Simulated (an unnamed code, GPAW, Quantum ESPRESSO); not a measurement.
# Angle-resolved view of monolayer P, part 3 of 7

Wanted: the bands by layer, the work function or ionisation potential, and valence spectra of monolayer P.

unnamed code, Quantum ESPRESSO 7.5 and GPAW 26.7.0; DFT, PBE, plane-wave PAW, default files, scalar-relativistic (the session's first sound run).

So far, gap on the k-mesh (eV): step 2 (the crystal that the slab is cut from) 0.156; step 3 (relaxation) 0.741.

## 4. Bands by layer (continued)

The intensity has structure finer than the step of the table below, so its rows give means over 1 eV, whole bins alone (the curve runs from -17.0 to 1.45 eV). Peaks (eV: height): P K-beta -3.3: 99.9, -1.6: 98.7; P K-beta, E along x -3.3: 111, -1.7: 99.2; P K-beta, E along y -5.1: 89.3, -3.4: 92.7; P K-beta, E along z -1.4: 153; P L2,3 -12.4: 99.9, -9.4: 99.3, -4.5: 42.2, -1.6: 51.8.

Shapes are the site's partial DOS without matrix elements, which overweights lines from ligand s bands. The intensity by emission energy less the core level's binding energy, zero at the valence-band maximum; means over each step; values in % of the unpolarised maximum:

| emission energy less the core level's binding energy (eV) | P K-beta | P K-beta, E along x | P K-beta, E along y | P K-beta, E along z | P L2,3 |
| --- | --- | --- | --- | --- | --- |
| -16 | 2.95 | 3.07 | 2.93 | 2.85 | 16.0 |
| -15 | 6.11 | 6.50 | 6.05 | 5.78 | 45.5 |
| -14 | 10.1 | 11.1 | 10.9 | 8.19 | 70.1 |
| -13 | 13.1 | 14.1 | 15.3 | 9.84 | 89.1 |
| -12 | 13.4 | 12.4 | 17.7 | 10.2 | 87.3 |
| -11 | 12.0 | 10.1 | 16.9 | 8.88 | 51.4 |
| -10 | 17.8 | 16.1 | 23.6 | 13.5 | 70.1 |
| -9 | 22.6 | 24.6 | 22.7 | 20.5 | 85.8 |
| -8 | 20.5 | 22.2 | 19.9 | 19.3 | 53.7 |
| -7 | 23.4 | 24.8 | 22.6 | 22.8 | 30.9 |
| -6 | 51.2 | 51.6 | 60.6 | 41.4 | 26.4 |
| -5 | 77.5 | 77.7 | 86.0 | 68.7 | 30.2 |
| -4 | 80.2 | 83.3 | 79.1 | 78.1 | 38.3 |
| -3 | 91.5 | 100 | 84.0 | 90.4 | 30.9 |
| -2 | 88.1 | 88.6 | 60.6 | 115 | 35.9 |
| -1 | 77.1 | 77.4 | 26.9 | 127 | 36.4 |
| 0 | 24.0 | 23.7 | 7.50 | 40.6 | 5.92 |

Recipe: projected DOS times atomic cross section and asymmetry factor (unpolarised light, 54.7° from the beam), occupied states only, Fermi edge at 300 K, a Lorentzian width of 0.2 eV growing by 0.08 eV per eV of binding energy, and a resolution of 0.45 eV. Each atom is damped by exp[−depth/(λ cos θ)], θ = 0° from the normal, λ from the universal curve. Curves are cut 10 eV under the photon energy, above any shell that the free atom's threshold puts out of reach, or at the lower edge of the window: 11.2 eV at 21.2 eV, 17 eV at 40.8 eV, 17 eV at 1486.7 eV, 17 eV at 5414.7 eV and 17 eV at 8047.8 eV. Matrix elements of the solid and inelastic losses aren't modelled, nor non-dipole terms, which matter above 3 keV.

Share of each shell in the spectrum's area (%), by photon energy:

| shell | 21.2 eV | 40.8 eV | 1486.7 eV | 5414.7 eV | 8047.8 eV |
| --- | --- | --- | --- | --- | --- |
| P 3s | 5.3 | 41.2 | 69.6 | 88.2 | 91.5 |
| P 3p | 94.7 | 58.8 | 30.4 | 11.8 | 8.5 |

Cross sections used, in Mb an electron:

| shell | 21.2 eV | 40.8 eV | 1486.7 eV | 5414.7 eV | 8047.8 eV |
| --- | --- | --- | --- | --- | --- |
| P 3s | 0.075 | 0.21 | 7.5e-4 | 3.1e-5 | 1.1e-5 |
| P 3p | 0.40 | 0.15 | 1.6e-4 | 2.0e-6 | 4.8e-7 |

Regions along c: top from 10.1 to 13.6 Å, middle from 8.0 to 9.2 Å. The middle region lies between layers and holds no atom.

States with weight above 0.08 nearest the zero at X of the zone, within the window kept, -7.4 to 3.7 eV (levels that the program groups as degenerate share a row):

| E (eV) | weight, total | weight, top | weight, middle |
| --- | --- | --- | --- |
| -3.11 | 2.00 | 0.48 | 0.47 |
| -2.63 | 2.00 | 0.13 | 0.43 |
| -1.04 | 2.00 | 0.19 | 0.67 |
| 2.04 | 2.00 | 0.29 | 0.32 |
| 3.40 | 2.00 | 0.17 | 0.39 |
| 3.60 | 2.00 | 0.51 | 0.28 |

States with weight above 0.08 nearest the zero at Γ of the zone, within the window kept, -7.4 to 3.7 eV (levels that the program groups as degenerate share a row):

| E (eV) | weight, total | weight, top | weight, middle |
| --- | --- | --- | --- |
| -4.71 | 1.00 | 0.10 | 0.32 |
| -4.51 | 1.00 | 0.17 | 0.07 |
| -3.54 | 1.00 | 0.06 | 0.27 |
| -1.87 | 1.00 | 0.17 | 0.09 |
| -1.82 | 1.00 | 0.09 | 0.12 |
| 0.00 | 1.00 | 0.23 | 0.25 |
| 0.74 | 1.00 | 0.26 | 0.14 |
| 1.49 | 1.00 | 0.11 | 0.25 |
| 2.65 | 1.00 | 0.11 | 0.19 |
| 3.41 | 1.00 | 0.05 | 0.31 |

States with weight above 0.08 nearest the zero at Y of the zone, within the window kept, -7.4 to 3.7 eV (levels that the program groups as degenerate share a row):

| E (eV) | weight, total | weight, top | weight, middle |
| --- | --- | --- | --- |
| -4.82 | 2.00 | 0.15 | 0.72 |
| -2.74 | 2.00 | 0.22 | 0.44 |
| -2.04 | 2.00 | 0.44 | 0.50 |
| 1.30 | 2.00 | 0.24 | 0.43 |
| 1.93 | 2.00 | 0.24 | 0.34 |
| 3.53 | 2.00 | 0.49 | 0.28 |

States with weight above 0.08 nearest the zero at S of the zone, within the window kept, -7.4 to 3.7 eV (levels that the program groups as degenerate share a row):

| E (eV) | weight, total | weight, top | weight, middle |
| --- | --- | --- | --- |
| -5.03 | 2.00 | 0.22 | 0.47 |
| -4.89 | 2.00 | 0.24 | 0.43 |
| -1.32 | 2.00 | 0.49 | 0.34 |
| 2.40 | 2.00 | 0.46 | 0.53 |

The largest force component on a free atom is 0.096 eV/Å. The relaxation held a dispersion term that this run leaves out, so the two needn't agree; the term doesn't enter the levels.

## 5. The same cell in Quantum ESPRESSO

This step: DFT, PBE, plane waves, ultrasoft GBRV pseudopotentials, scalar-relativistic (Quantum ESPRESSO 7.5).

The main run's cell is run in Quantum ESPRESSO, with other potentials, to see which digits hang on the program.

Input file scf.in:

```
&control
  calculation = 'scf'
  prefix = 'pes'
  outdir = './tmp'
  pseudo_dir = './pp'
  tprnfor = .true.
/
&system
  ibrav = 0
  nat = 4
  ntyp = 1
  ecutwfc = 40.0
  ecutrho = 200.0
  occupations = 'smearing'
  nbnd = 18
  smearing = 'fd'
  degauss = 0.00147
/
&electrons
  conv_thr = 2.4e-08
  mixing_beta = 0.3
  electron_maxstep = 120
  mixing_mode = 'local-TF'
/
ATOMIC_SPECIES
P 30.9738 p_pbe_v1.5.uspp.F.UPF
CELL_PARAMETERS angstrom
 4.421103850 0.000000000 0.000000000
 0.000000000 3.305992952 0.000000000
 0.000000000 0.000000000 17.130768160
ATOMIC_POSITIONS crystal
P 0.417907664 0.000000000 0.561892701
P 0.082092336 0.500000000 0.561892701
P 0.917907664 0.500000000 0.438107299
P 0.582092336 0.000000000 0.438107299
K_POINTS automatic
6 8 1 0 0 0
```

Run with:

```
$ OMP_NUM_THREADS=1 mpirun -n 4 pw.x -nk 4 -in scf.in > scf.out
```

Numbers of over 12 decimals in the logs are rounded to 6 here.

Output:

```text
Program PWSCF v.7.5 starts

     This program is part of the open-source Quantum ESPRESSO suite
     for quantum simulation of materials; please cite
         "P. Giannozzi et al., J. Phys.:Condens. Matter 21 395502 (2009);
         "P. Giannozzi et al., J. Phys.:Condens. Matter 29 465901 (2017);
         "P. Giannozzi et al., J. Chem. Phys. 152 154105 (2020);
          URL
     in publications or presentations arising from this work. More details at

     Parallel version (MPI & OpenMP), running on       4 processor cores
     Number of MPI processes:                 4
     Threads/MPI process:                     1

     MPI processes distributed on     1 nodes
     715883 MiB available memory on the printing compute node when the environment starts

     Current dimensions of program PWSCF are:
     Max number of different atomic species (ntypx) = 10
     Max number of k-points (npk) =  40000
     Max angular momentum in pseudopotentials (lmaxx) =  4
     Message from routine setup:
     using ibrav=0 with symmetry is DISCOURAGED, use correct ibrav instead

     K-points division:     npool     =       4
     Subspace diagonalization in iterative solution of the eigenvalue problem:
     a serial algorithm will be used

     G-vector sticks info
     --------------------
     sticks:   dense  smooth     PW     G-vecs:    dense   smooth      PW
     Sum         833     661    199                80677    57755    9589

     Using Slab Decomposition

     bravais-lattice index     =            0
     lattice parameter (alat)  =       8.3547  a.u.
     unit-cell volume          =    1689.6863 (a.u.)^3
     number of atoms/cell      =            4
     number of atomic types    =            1
     number of electrons       =        20.00
     number of Kohn-Sham states=           18
     kinetic-energy cutoff     =      40.0000  Ry
     charge density cutoff     =     200.0000  Ry
     scf convergence threshold =      2.4E-08
     mixing beta               =       0.3000
     number of iterations used =            8  local-TF  mixing
     Exchange-correlation=  SLA  PW   PBX  PBC
                           (   1   4   3   4   0   0   0)

     celldm(1)=   8.354675  celldm(2)=   0.000000  celldm(3)=   0.000000
     celldm(4)=   0.000000  celldm(5)=   0.000000  celldm(6)=   0.000000

     crystal axes: (cart. coord. in units of alat)
               a(1) = (   1.000000   0.000000   0.000000 )
               a(2) = (   0.000000   0.747775   0.000000 )
               a(3) = (   0.000000   0.000000   3.874772 )

     reciprocal axes: (cart. coord. in units 2 pi/alat)
               b(1) = (  1.000000  0.000000  0.000000 )
               b(2) = (  0.000000  1.337300  0.000000 )
               b(3) = (  0.000000  0.000000  0.258080 )

     PseudoPot. # 1 for P  read from file:
     ./pp/p_pbe_v1.5.uspp.F.UPF
     Pseudo is Ultrasoft + core correction, Zval =  5.0
     Generated by new atomic code, or converted to UPF format
     Using radial grid of  903 points,  6 beta functions with:
                l(1) =   0
                l(2) =   0
                l(3) =   1
                l(4) =   1
                l(5) =   2
                l(6) =   2
     Q(r) pseudized with  8 coefficients,  rinner =    1.300   1.300   1.300
                                                       1.300   1.300

     atomic species   valence    mass     pseudopotential
     P                 5.00    30.97380     P ( 1.00)

      8 Sym. Ops., with inversion, found ( 4 have fractional translation)

   Cartesian axes

     site n.     atom                  positions (alat units)
         1        P      tau(   1) = (   0.4179077   0.0000000   2.1772059  )
         2        P      tau(   2) = (   0.0820923   0.3738877   2.1772059  )
         3        P      tau(   3) = (   0.9179077   0.3738877   1.6975658  )
         4        P      tau(   4) = (   0.5820923   0.0000000   1.6975658  )

     number of k points=    20  Fermi-Dirac smearing, width (Ry)=  0.0015
                       cart. coord. in units 2pi/alat
        k(    1) = (   0.0000000   0.0000000   0.0000000), wk =   0.0416667
        k(    2) = (   0.0000000   0.1671625   0.0000000), wk =   0.0833333
        k(    3) = (   0.0000000   0.3343250   0.0000000), wk =   0.0833333
        k(    4) = (   0.0000000   0.5014874   0.0000000), wk =   0.0833333
        k(    5) = (   0.0000000  -0.6686499   0.0000000), wk =   0.0416667
        k(    6) = (   0.1666667   0.0000000   0.0000000), wk =   0.0833333
        k(    7) = (   0.1666667   0.1671625   0.0000000), wk =   0.1666667
        k(    8) = (   0.1666667   0.3343250   0.0000000), wk =   0.1666667
        k(    9) = (   0.1666667   0.5014874   0.0000000), wk =   0.1666667
        k(   10) = (   0.1666667  -0.6686499   0.0000000), wk =   0.0833333
        k(   11) = (   0.3333333   0.0000000   0.0000000), wk =   0.0833333
        k(   12) = (   0.3333333   0.1671625   0.0000000), wk =   0.1666667
        k(   13) = (   0.3333333   0.3343250   0.0000000), wk =   0.1666667
        k(   14) = (   0.3333333   0.5014874   0.0000000), wk =   0.1666667
        k(   15) = (   0.3333333  -0.6686499   0.0000000), wk =   0.0833333
        k(   16) = (  -0.5000000   0.0000000   0.0000000), wk =   0.0416667
        k(   17) = (  -0.5000000   0.1671625   0.0000000), wk =   0.0833333
        k(   18) = (  -0.5000000   0.3343250   0.0000000), wk =   0.0833333
        k(   19) = (  -0.5000000   0.5014874   0.0000000), wk =   0.0833333
        k(   20) = (  -0.5000000  -0.6686499   0.0000000), wk =   0.0416667

     Dense  grid:    80677 G-vectors     FFT dimensions: (  40,  30, 150)

     Smooth grid:    57755 G-vectors     FFT dimensions: (  36,  30, 135)

     Initial potential from superposition of free atoms

     starting charge      19.9994, renormalised to      20.0000

     negative rho (up, down):  9.570E-05 0.000E+00
     Starting wfcs are   16 randomized atomic wfcs +    2 random wfcs

     Self-consistent Calculation

     iteration #  1     ecut=    40.00 Ry     beta= 0.30
     Davidson diagonalization with overlap
     ethr =  1.00E-02,  avg # of iterations =  5.2

     Threshold (ethr) on eigenvalues was too large:
     Diagonalizing with lowered threshold

     Davidson diagonalization with overlap
     ethr =  3.14E-04,  avg # of iterations =  3.2

     negative rho (up, down):  1.800E-06 0.000E+00

[...]
Davidson diagonalization with overlap
     ethr =  6.55E-06,  avg # of iterations =  4.8

     total energy              =     -62.06310660 Ry
     estimated scf accuracy    <       0.00039210 Ry

     iteration #  6     ecut=    40.00 Ry     beta= 0.30
     Davidson diagonalization with overlap
     ethr =  1.96E-06,  avg # of iterations =  5.2

     negative rho (up, down):  2.350E-04 0.000E+00

     total energy              =     -62.06312721 Ry
     estimated scf accuracy    <       0.00026394 Ry

     iteration #  7     ecut=    40.00 Ry     beta= 0.30
     Davidson diagonalization with overlap
     ethr =  1.32E-06,  avg # of iterations =  5.3

     negative rho (up, down):  3.420E-04 0.000E+00

     total energy              =     -62.06319564 Ry
     estimated scf accuracy    <       0.00006882 Ry

     iteration #  8     ecut=    40.00 Ry     beta= 0.30
     Davidson diagonalization with overlap
     ethr =  3.44E-07,  avg # of iterations =  4.6

     negative rho (up, down):  7.531E-04 0.000E+00

     total energy              =     -62.06331042 Ry
     estimated scf accuracy    <       0.00002949 Ry

     iteration #  9     ecut=    40.00 Ry     beta= 0.30
     Davidson diagonalization with overlap
     ethr =  1.47E-07,  avg # of iterations =  5.5

     negative rho (up, down):  3.216E-04 0.000E+00

     total energy              =     -62.06331762 Ry
     estimated scf accuracy    <       0.00000225 Ry

     iteration # 10     ecut=    40.00 Ry     beta= 0.30
     Davidson diagonalization with overlap
     ethr =  1.12E-08,  avg # of iterations =  6.3

     negative rho (up, down):  2.490E-04 0.000E+00

     total energy              =     -62.06332027 Ry
     estimated scf accuracy    <       0.00000038 Ry

     iteration # 11     ecut=    40.00 Ry     beta= 0.30
     Davidson diagonalization with overlap
     ethr =  1.90E-09,  avg # of iterations =  3.0

     negative rho (up, down):  2.590E-04 0.000E+00

     total energy              =     -62.06332035 Ry
     estimated scf accuracy    <       0.00000003 Ry

     iteration # 12     ecut=    40.00 Ry     beta= 0.30
     Davidson diagonalization with overlap
     ethr =  1.44E-10,  avg # of iterations =  5.0

     negative rho (up, down):  2.640E-04 0.000E+00

     End of self-consistent calculation

          k = 0.0000 0.0000 0.0000 (  7241 PWs)   bands (ev):

   -16.4529 -13.8033 -10.3033  -7.0582  -5.9694  -5.7762  -4.8018  -3.1307
    -3.0826  -1.2614  -0.5142   0.2350   1.3928   2.1570   3.0463   3.1186
     4.1382   4.7805

          k = 0.0000 0.1672 0.0000 (  7239 PWs)   bands (ev):

   -16.2672 -13.6099 -10.4333  -6.9138  -6.0490  -5.8038  -5.6406  -3.8686
    -3.0441  -1.3236  -0.3356   1.2392   1.6275   2.5934   3.2569   3.3005
     3.9792   4.3582

          k = 0.0000 0.3343 0.0000 (  7231 PWs)   bands (ev):

   -15.7157 -13.0323 -11.0499  -7.3744  -6.5366  -6.5178  -5.3269  -4.2097
    -2.9567  -1.7498  -0.0156   0.1866   1.9700   2.3571   3.3431   3.8746
     3.9888   4.3964

          k = 0.0000 0.5015 0.0000 (  7220 PWs)   bands (ev):

   -14.8186 -12.2608 -12.0797  -9.1548  -6.5232  -6.0599  -4.6286  -3.9507
    -3.2817  -2.5569  -0.1900   0.4942   0.6959   1.2709   1.9741   3.5299
     4.8498   5.0196

          k = 0.0000-0.6686 0.0000 (  7180 PWs)   bands (ev):

   -13.6251 -13.6251 -10.7719 -10.7719  -6.0769  -6.0769  -4.0044  -4.0044
    -3.3036  -3.3036   0.0426   0.0426   0.6723   0.6723   2.2715   2.2715
     5.4856   5.4856

          k = 0.1667 0.0000 0.0000 (  7249 PWs)   bands (ev):

   -16.3016 -13.9661 -10.4650  -7.7057  -5.6357  -5.3038  -4.6831  -3.1660
    -2.3923  -2.1319   0.2224   0.3749   1.0982   1.9676   3.2579   3.5056
     4.0896   4.1455

          k = 0.1667 0.1672 0.0000 (  7254 PWs)   bands (ev):

   -16.1170 -13.7798 -10.5164  -7.6302  -5.9905  -5.7014  -4.7287  -4.1536
    -2.4402  -2.0914   0.3088   1.1608   1.7328   2.5133   3.0884   3.4628
     3.6176   4.3166

          k = 0.1667 0.3343 0.0000 (  7220 PWs)   bands (ev):

   -15.5696 -13.2375 -10.9192  -7.8699  -6.9675  -6.2907  -4.6026  -4.4426
    -2.9035  -2.1527   0.5392   0.5566   1.4257   2.7342   3.6668   3.9885
     4.1806   4.5127

          k = 0.1667 0.5015 0.0000 (  7210 PWs)   bands (ev):

[...]
4.5303   5.0491

          k = 0.1667-0.6686 0.0000 (  7206 PWs)   bands (ev):

[...]
5.0457   5.0457

          k = 0.3333 0.0000 0.0000 (  7213 PWs)   bands (ev):

[...]
3.8808   4.3922

          k = 0.3333 0.1672 0.0000 (  7204 PWs)   bands (ev):

[...]
4.0896   4.3962

          k = 0.3333 0.3343 0.0000 (  7212 PWs)   bands (ev):

[...]
4.6986   4.9409

          k = 0.3333 0.5015 0.0000 (  7220 PWs)   bands (ev):

[...]
5.4243   5.4318

          k = 0.3333-0.6686 0.0000 (  7210 PWs)   bands (ev):

[...]
4.8470   4.8470

          k =-0.5000 0.0000 0.0000 (  7200 PWs)   bands (ev):

[...]
4.8276   4.8277

          k =-0.5000 0.1672 0.0000 (  7204 PWs)   bands (ev):

   -15.0302 -15.0302  -9.7783  -9.7783  -5.2130  -5.2130  -4.2714  -4.2714
    -2.1612  -2.1612   1.4074   1.4074   2.0843   2.0843   2.8270   2.8270
     5.0477   5.0477

          k =-0.5000 0.3343 0.0000 (  7194 PWs)   bands (ev):

   -14.5139 -14.5139  -9.7491  -9.7491  -6.7939  -6.7939  -4.1953  -4.1953
    -2.7575  -2.7575   1.6049   1.6049   2.3804   2.3804   4.2808   4.2808
     5.0671   5.0671

          k =-0.5000 0.5015 0.0000 (  7204 PWs)   bands (ev):

   -13.7427 -13.7427 -10.4369 -10.4369  -7.0640  -7.0640  -5.0150  -5.0150
    -2.7986  -2.7986   1.5453   1.5453   2.4768   2.4768   4.3935   4.3935
     5.5490   5.5490

          k =-0.5000-0.6686 0.0000 (  7244 PWs)   bands (ev):

   -13.1935 -13.1935 -11.1152 -11.1152  -6.2890  -6.2890  -6.1570  -6.1570
    -2.5848  -2.5848   1.1471   1.1471   3.0309   3.0309   4.4333   4.4333
     4.8542   4.8542

     the Fermi energy is    -0.8852 ev

!    total energy              =     -62.06332039 Ry
     estimated scf accuracy    <          5.4E-09 Ry
     smearing contrib. (-TS)   =      -0.00000000 Ry
     internal energy E=F+TS    =     -62.06332039 Ry

     The total energy is F=E-TS. E is the sum of the following terms:
     one-electron contribution =    -286.63894971 Ry
     hartree contribution      =     147.03447208 Ry
     xc contribution           =     -23.62258914 Ry
     ewald contribution        =     101.16374638 Ry

     convergence has been achieved in  12 iterations

     negative rho (up, down):  2.640E-04 0.000E+00

     Forces acting on atoms (cartesian axes, Ry/au):

     atom    1 type  1   force =    -0.00011371    0.00000000    0.00358331
     atom    2 type  1   force =     0.00011371    0.00000000    0.00358331
     atom    3 type  1   force =    -0.00011371    0.00000000   -0.00358331
     atom    4 type  1   force =     0.00011371   -0.00000000   -0.00358331

     Total force =     0.007170     Total SCF correction =     0.000130

     XML data file, charge density, pseudopotentials, collected wavefunctions

     Called by init_run:

     Called by electrons:

     Called by c_bands:

     Called by *egterg:

     Called by h_psi:

     General routines

     Parallel routines

=------------------------------------------------------------------------------=
   JOB DONE.
=------------------------------------------------------------------------------=
```

Numbers from this step:

```
free energy       : -844.4145 eV
Fermi energy      : -0.8852 eV
gap on the k-mesh : 0.7472 eV
```

## 6. Quantum ESPRESSO: planar potential

pp.x writes the bare plus Hartree potential and average.x takes its planar mean, whose flat part in the vacuum is the vacuum level.

Input file pp.in:

```
&inputpp
  prefix = 'pes'
  outdir = './tmp'
  filplot = 'v.dat'
  plot_num = 11
/
```

Input file average.in:

```
1
v.dat
1.0
400
3
3.779
```

Run with:

```
$ OMP_NUM_THREADS=1 pp.x -in pp.in > pp.out
$ OMP_NUM_THREADS=1 average.x < average.in > average.out
```

Output:

```text
[banner, memory and clock lines left out]
Program POST-PROC v.7.5 starts

          URL

     ./tmp/pes.save/

     IMPORTANT: XC functional enforced from input :
     Exchange-correlation= PBE
                           (   1   4   3   4   0   0   0)
     Any further DFT definition will be discarded
     Please, verify this is what you really want

     G-vector sticks info

     negative rho (up, down):  2.640E-04 0.000E+00

     Calling punch_plot, plot_num =  11
     Writing data to file  v.dat
     Message from routine chdens:
     namelist plot not found or invalid, exiting
```

Numbers from this step:

```yaml
ionisation_potential_upper_face: 4.907 eV
upper_vacuum_level_less_the_lowest_empty_level_kohn_sham_affinity: 4.160 eV
ionisation_potential_lower_face: 4.907 eV
```

From the valence-band maximum. Planar mean, electrostatic potential against z:

| z (Å) | planar mean, electrostatic potential (eV) |
| --- | --- |
| 0 | 4.91 |
| 1 | 4.91 |
| 2 | 4.91 |
| 3 | 4.91 |
| 4 | 4.91 |
| 5 | 4.87 |
| 6 | 4.24 |
| 7 | -7.20 |
| 8 | -8.38 |
| 9 | -5.01 |
| 10 | -11.0 |
| 11 | 3.92 |
| 12 | 4.86 |
| 13 | 4.90 |
| 14 | 4.91 |
| 15 | 4.91 |
| 16 | 4.91 |
| 17 | 4.91 |

(Continued in part 4 of 7.)

[Logs are printed without paths, hosts, clocks, repeated set-up lines and the standing remarks that a program may print on its own settings, such as how far it seeks lower states.]

[Hosts, paths, dates, database ids (printed as entryN), source tags and the programs' standing remarks are cut or masked in the printed files.]

[Maps of the electrostatic potential energy from the unnamed code leave out the sawtooth potential of an applied field or a dipole correction, so their vacuum need not be flat; work functions include it.]
